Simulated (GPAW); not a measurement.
# Core-hole calculation of the S K edge in BaS (Fm-3m), part 2 of 3

How does the S K edge of BaS (Fm-3m) move when the bonds are compressed or stretched?

GPAW 26.7.0; X-ray absorption from dipole matrix elements to empty bands, plane-wave PAW PBE.

So far. Step 2 (The field without a hole): The mesh shows a gap of 2.56 eV, so the hole is first treated in a charged cell, without the excited electron.

### Step 4. Spectrum with FCH, S atom 2

The holes are 6.4 Å apart. In GPAW the data set carries the hole's charge, so charge=0 means a charged cell and charge=-1 a neutral one. The excited electron is left out and a uniform background balances the charge. After the field has converged, empty bands are computed with the density fixed and the dipole matrix elements are summed.

The absorber has 6 Ba at 3.19 Å (octahedral, site symmetry m-3m).

The input, xas.py:

```python
import numpy as np
from ase import Atoms
from ase.parallel import parprint, paropen
from gpaw import GPAW, PW, FermiDirac, Mixer, MixerDif, setup_paths
from gpaw.test import gen
setup_paths.insert(0, '.')
gen('S', name='fch1s', xcname='PBE', corehole=(1, 0, 1), write_xml=True)
from gpaw.mpi import world
world.barrier()

atoms = Atoms('Ba4S4',
    cell=[[0, 0, 6.3875],
     [6.3875, 0, 0],
     [0, 6.3875, 0]],
    scaled_positions=[[0, 0, 0],
     [0, 0.5, 0.5],
     [0.5, 0.5, 0],
     [0.5, 0, 0.5],
     [0.5, 0.5, 0.5],
     [0.5, 0, 0],
     [0, 0, 0.5],
     [0, 0.5, 0]],
    pbc=True)
atoms.calc = calc = GPAW(legacy_gpaw=True, mode=PW(430), xc='PBE', setups={4: 'fch1s'},
    kpts={'size': (3, 3, 3), 'gamma': True}, occupations=FermiDirac(0.02),
    charge=0, mixer=Mixer(0.1, 5, 50), maxiter=150,
    convergence={'density': 0.0001}, txt='scf.txt')
energy = atoms.get_potential_energy() + calc.get_reference_energy()
ef = calc.get_fermi_level()
out = dict(energy=energy, fermi=ef, forces=atoms.get_forces().tolist())
parprint(f'all-electron energy {energy:.4f} eV, Fermi level {ef:.4f} eV')
ev = np.array([[calc.get_eigenvalues(k, s) for k in range(len(calc.get_ibz_k_points()))] for s in range(calc.get_number_of_spins())])
out['homo'], out['lumo'], out['counts'] = ev[ev < ef].max(), ev[ev > ef].min(), sorted(set((ev < ef).sum((0, 2)).tolist()))
out['filled'] = (ev[:, 0] < ef).sum(1).tolist()

from ase.units import Ha
from gpaw.xas import dipole_matrix_elements
nb = int(calc.get_number_of_electrons() / 2) + 158
top, nb = nb, nb + 8 + nb // 12
nscf = calc.fixed_density(kpts={'size': (4, 4, 4), 'gamma': True}, nbands=nb,
    convergence={'bands': top, 'eigenstates': 1e-5}, maxiter=60, txt='nscf.txt')
cell = atoms.cell.array
ops = [cell.T @ U.T @ np.linalg.inv(cell.T) for U in nscf.wfs.kd.symmetry.op_scc]
filled = [32]  # bands filled in the ground state, by spin
E = np.arange(-6, 34, 0.1)
fwhm = np.interp(E, [4, 25], [0.9, 3.5])
Y, X, zero, highest = 0, 0, 1e9, 1e9
for spin in range(nscf.get_number_of_spins()):
    wfs = nscf.wfs
    A = dipole_matrix_elements(wfs.setups[4])
    eps = np.zeros((wfs.kd.nibzkpts, nb))
    d = np.zeros((3, A.shape[1], wfs.kd.nibzkpts, nb), complex)
    for kpt in wfs.kpt_u:
        if kpt.s == spin and 4 in kpt.P_ani:
            eps[kpt.k] = kpt.eps_n * Ha
            d[:, :, kpt.k] = (kpt.weight * wfs.nspins / 2) ** 0.5 * np.inner(A, kpt.P_ani[4])
    world.sum(eps)
    world.sum(d)
    T = np.einsum('amkn,bmkn->abkn', d, d.conj()).real
    T = sum(np.einsum('ai,ijkn,bj->abkn', R, T, R) for R in ops) / len(ops)
    empty = np.ones_like(eps, bool) & (np.arange(nb) >= filled[spin])
    zero, highest = min(zero, eps[empty].min()), min(highest, eps[:, top - 1].min())
    lines = [(eps, T, empty)] if spin == 0 else lines + [(eps, T, empty)]
for eps, T, empty in lines:
    f = np.einsum('aakn->akn', T).reshape(3, -1)
    x = eps.ravel() - zero
    w = np.interp(x, E, fwhm) / 2.35482
    g = np.exp(-0.5 * ((E[:, None] - x) / w) ** 2) / (w * (2 * np.pi) ** 0.5)
    Y = Y + (f * empty.ravel()) @ g.T
    X = X + (f * ~empty.ravel()) @ g.T
out.update(E=E.round(2).tolist(), xas=Y.tolist(), xes=X.tolist(), zero=zero, valid=highest - zero, nk=len(eps), nb=nb)
for i in range(0, len(E), 10):
    parprint(f'{E[i]:7.2f}', *(f'{v:10.3e}' for v in Y[:, i]))
import json
with paropen('out.json', 'w') as f:
    json.dump(out, f)
```

On the command line:

```bash
> OMP_NUM_THREADS=1 mpirun -n 2 gpaw python xas.py
```

Numbers of over 12 decimals in the logs are rounded to 6 here.

What it wrote:

```text
Input parameters:
  convergence: {density: 0.0001}
  kpts: {gamma: True,
         size: (3, 3, 3)}
  maxiter: 150
  mixer: {backend: pulay,
          beta: 0.1,
          method: separate,
          nmaxold: 5,
          weight: 50}
  mode: {ecut: 430.0,
         name: pw}
  occupations: {fixmagmom: False,
                name: fermi-dirac,
                width: 0.02}
  setups: {4: fch1s}
  xc: PBE

Initialize ...

[... PAW data sets ...]

Reference energy: -926047.703805  # eV

Spin-paired calculation

[... convergence settings ...]
Symmetries present (total): 48
  [... symmetry matrices ...]

27 k-points: 3 x 3 x 3 Monkhorst-Pack grid
4 k-points in the irreducible part of the Brillouin zone
       k-points in crystal coordinates                weights
   0:     0.00000000    0.00000000    0.00000000          1/27
   1:     0.33333333    0.00000000    0.00000000          6/27
   2:     0.33333333    0.33333333    0.00000000         12/27
   3:     0.33333333    0.33333333    0.33333333          8/27

Wave functions: Plane wave expansion
  Cutoff energy: 430.000 eV
  Number of coefficients (min, max): 5254, 5315
  Pulay-stress correction: 0.000000 eV/Ang^3 (de/decut=0.000000)
  Using FFTW library
  Wavefunction extrapolation:
    Improved wavefunction reuse through dual PAW basis

Occupation numbers: Fermi-Dirac:
  width: 0.0200  # eV

Eigensolver
   Davidson(niter=2)

Densities:
  Coarse grid: 32*32*32 grid
  Fine grid: 64*64*64 grid
  Total Charge: 1.000000

Density mixing:
  Method: separate
  Backend: pulay
  Linear mixing parameter: 0.1
  old densities: 5
  Width of damping distribution: 1.1
  Damping of long wavelength oscillations: 50

[... Hamiltonian set-up ...]
Number of atoms: 8
Number of atomic orbitals: 36
Number of bands in calculation: 36
Number of valence electrons: 64
Bands to converge: occupied

... initialized

Initializing position-dependent things.

Density initialized from atomic densities
Creating initial wave functions:
  36 bands from LCAO basis set

         Ba      S
       S       Ba

         S       Ba
       Ba      S

Atomic positions and initial magnetic moments

Positions:
   0 Ba     0.000000    0.000000    0.000000    ( 0.0000,  0.0000,  0.0000)
   1 Ba     3.193750    3.193750    0.000000    ( 0.0000,  0.0000,  0.0000)
   2 Ba     3.193750    0.000000    3.193750    ( 0.0000,  0.0000,  0.0000)
   3 Ba     0.000000    3.193750    3.193750    ( 0.0000,  0.0000,  0.0000)
   4 S      3.193750    3.193750    3.193750    ( 0.0000,  0.0000,  0.0000)
   5 S      0.000000    0.000000    3.193750    ( 0.0000,  0.0000,  0.0000)
   6 S      0.000000    3.193750    0.000000    ( 0.0000,  0.0000,  0.0000)
   7 S      3.193750    0.000000    0.000000    ( 0.0000,  0.0000,  0.0000)

Unit cell:
           periodic     x           y           z      points  spacing
  1. axis:    yes    0.000000    0.000000    6.387500    32     0.1996
  2. axis:    yes    6.387500    0.000000    0.000000    32     0.1996
  3. axis:    yes    0.000000    6.387500    0.000000    32     0.1996

  Lengths:   6.387500   6.387500   6.387500
  Angles:   90.000000  90.000000  90.000000

Effective grid spacing dv^(1/3) = 0.1996

iter:   1   -64.745877
iter:   2   -62.658342   -1.35  -0.90
iter:   3   -59.489889   -1.08  -0.99
iter:   4   -59.425543   -1.76  -1.32
iter:   5   -59.513646   -1.96  -1.49
iter:   6   -59.416418   -2.54  -1.76
iter:   7   -59.439749   -2.35  -2.06
iter:   8   -59.392623   -3.02  -2.01
iter:   9   -59.397944   -3.38  -2.56
iter:  10   -59.394070c  -3.90  -2.49
iter:  11   -59.394202c  -4.66  -3.15
iter:  12   -59.394213c  -6.05  -3.26
iter:  13   -59.394208c  -6.04  -3.42
iter:  14   -59.394208c  -6.78  -3.55
iter:  15   -59.394210c  -6.21  -3.65
iter:  16   -59.394206c  -7.33  -3.71
iter:  17   -59.394205c  -6.49  -3.85
iter:  18   -59.394204c  -7.91c -4.08c

Converged after 18 iterations.

Dipole moment: (0.000000, 0.000000, 0.000000) |e|*Ang

Energy contributions relative to reference atoms: (reference = -926047.703805)

Kinetic:        +29.675054
Potential:      -42.784993
External:        +0.000000
XC:             -45.882284
Entropy (-ST):   -0.000000
Local:           -0.401981
SIC:             +0.000000
--------------------------
Free energy:    -59.394204
Extrapolated:   -59.394204

Showing only first 2 kpts
 Kpt  Band  Eigenvalues  Occupancy
  0    30      5.25337    2.00000
  0    31      5.25337    2.00000
  0    32      8.28109    0.00000
  0    33      9.64484    0.00000

  1    30      5.14455    2.00000
  1    31      5.14455    2.00000
  1    32      8.88288    0.00000
[...]
Fermi level: 5.96070

Gap: 3.028 eV
Transition (v -> c):
  (s=0, k=0, n=31, [0.00, 0.00, 0.00]) -> (s=0, k=0, n=32, [0.00, 0.00, 0.00])
No difference between direct/indirect transitions

Forces in eV/Ang:
  0 Ba   -0.00000   -0.00000   -0.00000
  1 Ba    0.00000    0.00000    0.00000
  2 Ba   -0.00000    0.00000   -0.00000
  3 Ba   -0.00000   -0.00000   -0.00000
  4 S     0.00000   -0.00000   -0.00000
  5 S    -0.00000   -0.00000   -0.00000
  6 S    -0.00000   -0.00000    0.00000
  7 S     0.00000    0.00000   -0.00000
Scalar-relativistic atomic PBE calculation for S (Sulfur, Z=16)
Core hole in 1s state (1s occupation: 1.0)
450 radial gridpoints.
|------------------------------------------------|
|------------------------------------------------|
[... the atom generator's iteration count ...]

Energy contributions:
-------------------------
Kinetic:     +308.185547
XC:           -20.950884
Potential:   -594.586668
-------------------------
Total:       -307.352006

state      eigenvalue         ekin         rmax
-----------------------------------------------
1s^1.0 :   -94.934283   126.064227        0.062
2s^2.0 :    -9.388817    20.721762        0.372
2p^6.0 :    -7.534702    20.423216        0.303
3s^2.0 :    -1.143740     3.483173        1.293
3p^4.0 :    -0.718992     2.793039        1.390
-----------------------------------------------
(units: Bohr and Hartree)

Generating PAW setup
Kinetic energy of the core from tauc = 290.824512
Cutoffs:
rc(s)=1.840
rc(p)=1.850
rc(d)=1.700
rc(vbar)=1.720
rc(comp)=1.430
rc(nct)=1.850

Kinetic energy of the core states: 290.047046
Charge: 1.0
Core electrons: 9.0
Valence electrons: 6.0
Pseudo-core charge: 0.024184
Shape function alpha=4.890
Pseudo-electron charge 6.375793
state    eigenvalue         norm
--------------------------------
3s(2) :    -1.143740     1.241181
*s    :    -0.143740
3p(4) :    -0.718992     0.967312
*p    :     0.281008
*d    :     0.000000
--------------------------------

Diagonalizing with gridspacing h=0.050

state   all-electron     PAW
-------------------------------
3s:      -1.143740    -1.144551
3p:      -0.718992    -0.719674
*d:                   -0.150764
*f:                   -0.016520
-------------------------------
all-electron energy -926107.0980 eV, Fermi level 5.9607 eV
[...]
31.00  2.261e-06  2.261e-06  2.261e-06
  32.00  2.405e-06  2.405e-06  2.405e-06
  33.00  2.391e-06  2.391e-06  2.391e-06
```

Elapsed: 2.6 min, on 2 MPI ranks of Arm Neoverse V1, shared host; peak memory 0.4 GiB.

The S K spectrum, S atom 2, full core hole (charged cell) (energy from the lowest empty level; intensity scaled to a mean of 1 over the first 20 eV):

| E (eV) | intensity |
| --- | --- |
| -2.0 | 0.00 |
| -1.5 | 0.00 |
| -1.0 | 0.00 |
| -0.5 | 0.00 |
| 0.0 | 0.02 |
| 0.5 | 0.13 |
| 1.0 | 0.29 |
| 1.5 | 0.42 |
| 2.0 | 0.98 |
| 2.5 | 1.73 |
| 3.0 | 2.08 |
| 3.5 | 2.00 |
| 4.0 | 1.12 |
| 4.5 | 0.88 |
| 5.0 | 1.52 |
| 5.5 | 1.62 |
| 6.0 | 1.24 |
| 6.5 | 0.95 |
| 7.0 | 0.80 |
| 7.5 | 0.71 |
| 8.0 | 0.65 |
| 8.5 | 0.70 |
| 9.0 | 0.74 |
| 9.5 | 0.76 |
| 10.0 | 0.85 |
| 10.5 | 1.01 |
| 11.0 | 1.16 |
| 11.5 | 1.17 |
| 12.0 | 1.06 |
| 12.5 | 0.93 |
| 13.0 | 0.85 |
| 13.5 | 0.86 |
| 14.0 | 0.95 |
| 14.5 | 1.06 |
| 15.0 | 1.14 |
| 15.5 | 1.16 |
| 16.0 | 1.16 |
| 16.5 | 1.11 |
| 17.0 | 1.02 |
| 17.5 | 0.92 |
| 18.0 | 0.85 |
| 18.5 | 0.85 |
| 19.0 | 0.91 |
| 19.5 | 1.02 |
| 20.0 | 1.13 |
| 20.5 | 1.21 |
| 21.0 | 1.22 |
| 21.5 | 1.16 |
| 22.0 | 1.06 |
| 22.5 | 0.95 |
| 23.0 | 0.85 |
| 23.5 | 0.77 |
| 24.0 | 0.71 |
| 24.5 | 0.69 |
| 25.0 | 0.69 |
| 25.5 | 0.73 |
| 26.0 | 0.80 |
| 26.5 | 0.88 |
| 27.0 | 0.95 |
| 27.5 | 0.99 |
| 28.0 | 1.01 |
| 28.5 | 0.99 |
| 29.0 | 0.96 |
| 29.5 | 0.93 |
| 30.0 | 0.92 |
| 30.5 | 0.93 |

Main maxima below 24 eV (height): 3.2 eV (2.16), 5.3 eV (1.69), 11.3 eV (1.18), 15.6 eV (1.17) and 20.8 eV (1.22). A K edge sees empty p states on the absorber.

The hole costs E(hole) − E(ground) = 2475.33 eV, and the lowest empty level of the hole cell on the spectrum's mesh lies at 7.12 eV, which puts the zero at 2482.45 eV. One term is added: -16.94 eV, since the hole is spin-paired here and a spin-polarised one costs that much less in the free atom (computed apart). The photon energy is then 2465.51 eV. The functional and the charged cell's background leave an error of a few eV in such absolute values.

### Step 5. Reference energy of the supercell

The cell changes for the next run, so it gets a reference energy of its own.

The cell differs from the one that the last finished run ended in (a 6.388 → 6.190 Å, b 6.388 → 6.190 Å, c 6.388 → 6.190 Å).

The input, scf.py:

```python
import numpy as np
from ase import Atoms
from ase.parallel import parprint, paropen
from gpaw import GPAW, PW, FermiDirac, Mixer, MixerDif, setup_paths
from gpaw.test import gen
setup_paths.insert(0, '.')
gen('S', name='nch1s', xcname='PBE', corehole=(1, 0, 0), write_xml=True)
from gpaw.mpi import world
world.barrier()

atoms = Atoms('Ba4S4',
    cell=[[0, 0, 6.18982034],
     [6.18982034, 0, 0],
     [0, 6.18982034, 0]],
    scaled_positions=[[0, 0, 0],
     [0, 0.5, 0.5],
     [0.5, 0.5, 0],
     [0.5, 0, 0.5],
     [0.5, 0.5, 0.5],
     [0.5, 0, 0],
     [0, 0, 0.5],
     [0, 0.5, 0]],
    pbc=True)
atoms.calc = calc = GPAW(legacy_gpaw=True, mode=PW(430), xc='PBE', setups={4: 'nch1s'},
    kpts={'size': (3, 3, 3), 'gamma': True}, occupations=FermiDirac(0.02),
    charge=0, mixer=Mixer(0.1, 5, 50), maxiter=150,
    convergence={'density': 0.0001}, txt='scf.txt')
energy = atoms.get_potential_energy() + calc.get_reference_energy()
ef = calc.get_fermi_level()
out = dict(energy=energy, fermi=ef, forces=atoms.get_forces().tolist())
parprint(f'all-electron energy {energy:.4f} eV, Fermi level {ef:.4f} eV')
ev = np.array([[calc.get_eigenvalues(k, s) for k in range(len(calc.get_ibz_k_points()))] for s in range(calc.get_number_of_spins())])
out['homo'], out['lumo'], out['counts'] = ev[ev < ef].max(), ev[ev > ef].min(), sorted(set((ev < ef).sum((0, 2)).tolist()))
out['filled'] = (ev[:, 0] < ef).sum(1).tolist()
import json
with paropen('out.json', 'w') as f:
    json.dump(out, f)
```

On the command line:

```bash
> OMP_NUM_THREADS=1 mpirun -n 2 gpaw python scf.py
```

What it wrote:

```text
Input parameters:
  convergence: {density: 0.0001}
  kpts: {gamma: True,
         size: (3, 3, 3)}
  maxiter: 150
  mixer: {backend: pulay,
          beta: 0.1,
          method: separate,
          nmaxold: 5,
          weight: 50}
  mode: {ecut: 430.0,
         name: pw}
  occupations: {fixmagmom: False,
                name: fermi-dirac,
                width: 0.02}
  setups: {4: nch1s}
  xc: PBE

Initialize ...

[...]
3s(2) :    -0.634076     1.192540
*s    :     0.365924
3p(4) :    -0.257545     0.999977
*p    :     0.742455
*d    :     0.000000
--------------------------------

Diagonalizing with gridspacing h=0.050

state   all-electron     PAW
-------------------------------
3s:      -0.634076    -0.634693
3p:      -0.257545    -0.257957
*d:                    0.042231
*f:                    0.074234
-------------------------------
all-electron energy -928581.8658 eV, Fermi level 7.0404 eV
[key lines of the parts left out:]
Converged after 20 iterations.
Dipole moment: (-0.000000, -0.000000, -0.000000) |e|*Ang
Free energy:    -40.015817
Fermi level: 7.04045
```

It took 16 s on 2 MPI ranks; peak memory 0.22 GiB.

Reference energy: -928581.866 eV with the cores included.

### Step 6. Spectrum with FCH, S atom 2

Shorter bonds are expected to push antibonding states and scattering resonances up, and longer ones down; the cell is scaled to test that.

Changed against the first core-hole run: volume scale from 1 to 0.91.

xas.py, as its differences from that of step 4:

```diff
@@ -11,5 +11,5 @@
 atoms = Atoms('Ba4S4',
-    cell=[[0, 0, 6.3875],
-     [6.3875, 0, 0],
-     [0, 6.3875, 0]],
+    cell=[[0, 0, 6.18982034],
+     [6.18982034, 0, 0],
+     [0, 6.18982034, 0]],
     scaled_positions=[[0, 0, 0],
@@ -37,3 +37,3 @@
 from gpaw.xas import dipole_matrix_elements
-nb = int(calc.get_number_of_electrons() / 2) + 158
+nb = int(calc.get_number_of_electrons() / 2) + 144
 top, nb = nb, nb + 8 + nb // 12
```

On the command line:

```bash
> OMP_NUM_THREADS=1 mpirun -n 2 gpaw python xas.py
```

What it wrote:

```text
Input parameters:
  convergence: {density: 0.0001}
  kpts: {gamma: True,
         size: (3, 3, 3)}
  maxiter: 150
  mixer: {backend: pulay,
          beta: 0.1,
          method: separate,
          nmaxold: 5,
          weight: 50}
  mode: {ecut: 430.0,
         name: pw}
  occupations: {fixmagmom: False,
                name: fermi-dirac,
                width: 0.02}
  setups: {4: fch1s}
  xc: PBE

Initialize ...

[...]
*p    :     0.281008
*d    :     0.000000
--------------------------------

Diagonalizing with gridspacing h=0.050

state   all-electron     PAW
-------------------------------
3s:      -1.143740    -1.144551
3p:      -0.718992    -0.719674
*d:                   -0.150764
*f:                   -0.016520
-------------------------------
all-electron energy -926107.4220 eV, Fermi level 7.1076 eV
[...]
32.00  2.092e-06  2.092e-06  2.092e-06
  33.00  2.131e-06  2.131e-06  2.131e-06
[key lines of the parts left out:]
Converged after 18 iterations.
Dipole moment: (-0.000000, -0.000000, -0.000000) |e|*Ang
Free energy:    -59.718170
Fermi level: 7.10763
```

The job ended after 2.4 min (2 MPI ranks; peak memory 0.37 GiB).

| E (eV) | first run | this run |
| --- | --- | --- |
| -2.0 | 0.00 | 0.00 |
| -1.0 | 0.00 | 0.00 |
| 0.0 | 0.02 | 0.01 |
| 1.0 | 0.29 | 0.24 |
| 2.0 | 0.98 | 0.48 |
| 3.0 | 2.08 | 1.45 |
| 4.0 | 1.12 | 2.26 |
| 5.0 | 1.52 | 0.69 |
| 6.0 | 1.24 | 1.66 |
| 7.0 | 0.80 | 1.20 |
| 8.0 | 0.65 | 0.76 |
| 9.0 | 0.74 | 0.65 |
| 10.0 | 0.85 | 0.78 |
| 11.0 | 1.16 | 0.97 |
| 12.0 | 1.06 | 1.17 |
| 13.0 | 0.85 | 1.08 |
| 14.0 | 0.95 | 0.84 |
| 15.0 | 1.14 | 0.89 |
| 16.0 | 1.16 | 1.10 |
| 17.0 | 1.02 | 1.18 |
| 18.0 | 0.85 | 1.14 |
| 19.0 | 0.91 | 0.97 |
| 20.0 | 1.13 | 0.87 |
| 21.0 | 1.22 | 1.01 |
| 22.0 | 1.06 | 1.18 |
| 23.0 | 0.85 | 1.16 |
| 24.0 | 0.71 | 0.98 |
| 25.0 | 0.69 | 0.81 |
| 26.0 | 0.80 | 0.70 |
| 27.0 | 0.95 | 0.68 |
| 28.0 | 1.01 | 0.81 |
| 29.0 | 0.96 | 0.98 |
| 30.0 | 0.92 | 1.04 |

Against the first run the r.m.s. difference is 31 %. A shift of +0.6 eV leaves 12 %. The highest intensity below 16 eV goes from 3.2 eV (2.16) to 3.8 eV (2.40).

The photon energy of the zero moves by -0.21 eV.

### Step 7. Supercell without a hole, the energy reference

The cell changes for the next run, so it gets a reference energy of its own.

The cell differs from the one that the last finished run ended in (a 6.190 → 6.257 Å, b 6.190 → 6.257 Å, c 6.190 → 6.257 Å).

scf.py, as its differences from that of step 5:

```diff
@@ -11,5 +11,5 @@
 atoms = Atoms('Ba4S4',
-    cell=[[0, 0, 6.18982034],
-     [6.18982034, 0, 0],
-     [0, 6.18982034, 0]],
+    cell=[[0, 0, 6.25710627],
+     [6.25710627, 0, 0],
+     [0, 6.25710627, 0]],
     scaled_positions=[[0, 0, 0],
```

On the command line:

```bash
> OMP_NUM_THREADS=1 mpirun -n 2 gpaw python scf.py
```

What it wrote:

```text
Input parameters:
  convergence: {density: 0.0001}
  kpts: {gamma: True,
         size: (3, 3, 3)}
  maxiter: 150
  mixer: {backend: pulay,
          beta: 0.1,
          method: separate,
          nmaxold: 5,
          weight: 50}
  mode: {ecut: 430.0,
         name: pw}
  occupations: {fixmagmom: False,
                name: fermi-dirac,
                width: 0.02}
  setups: {4: nch1s}
  xc: PBE

Initialize ...

[...]
3s(2) :    -0.634076     1.192540
*s    :     0.365924
3p(4) :    -0.257545     0.999977
*p    :     0.742455
*d    :     0.000000
--------------------------------

Diagonalizing with gridspacing h=0.050

state   all-electron     PAW
-------------------------------
3s:      -0.634076    -0.634693
3p:      -0.257545    -0.257957
*d:                    0.042231
*f:                    0.074234
-------------------------------
all-electron energy -928582.1454 eV, Fermi level 6.6320 eV
[key lines of the parts left out:]
Converged after 16 iterations.
Dipole moment: (-0.000000, -0.000000, -0.000000) |e|*Ang
Free energy:    -40.295507
Fermi level: 6.63198
```

Elapsed: 13 s, on 2 MPI ranks; peak memory 0.22 GiB.

Reference energy: -928582.145 eV with the cores included.

(Part 2 of 3 ends here.)

[Banner, clock and machine lines of the logs are left out without a mark of their own.]

[Logs are printed without paths, hosts, clocks, repeated set-up lines and the standing remarks that a program may print on its own settings, such as how far it seeks lower states.]

[Hosts, paths, dates, database ids (printed as entryN), source tags and the programs' standing remarks are cut or masked in the printed files.]

[Lists of maxima count a maximum above −3 eV only where it reaches 4 % of the highest in the window and stands out from its surroundings by 2 % of it (1.5 % where it reaches 55 %); shoulders and weaker maxima are passed over, and of the rest the first, up to two pre-edge ones and the few strongest are named.]
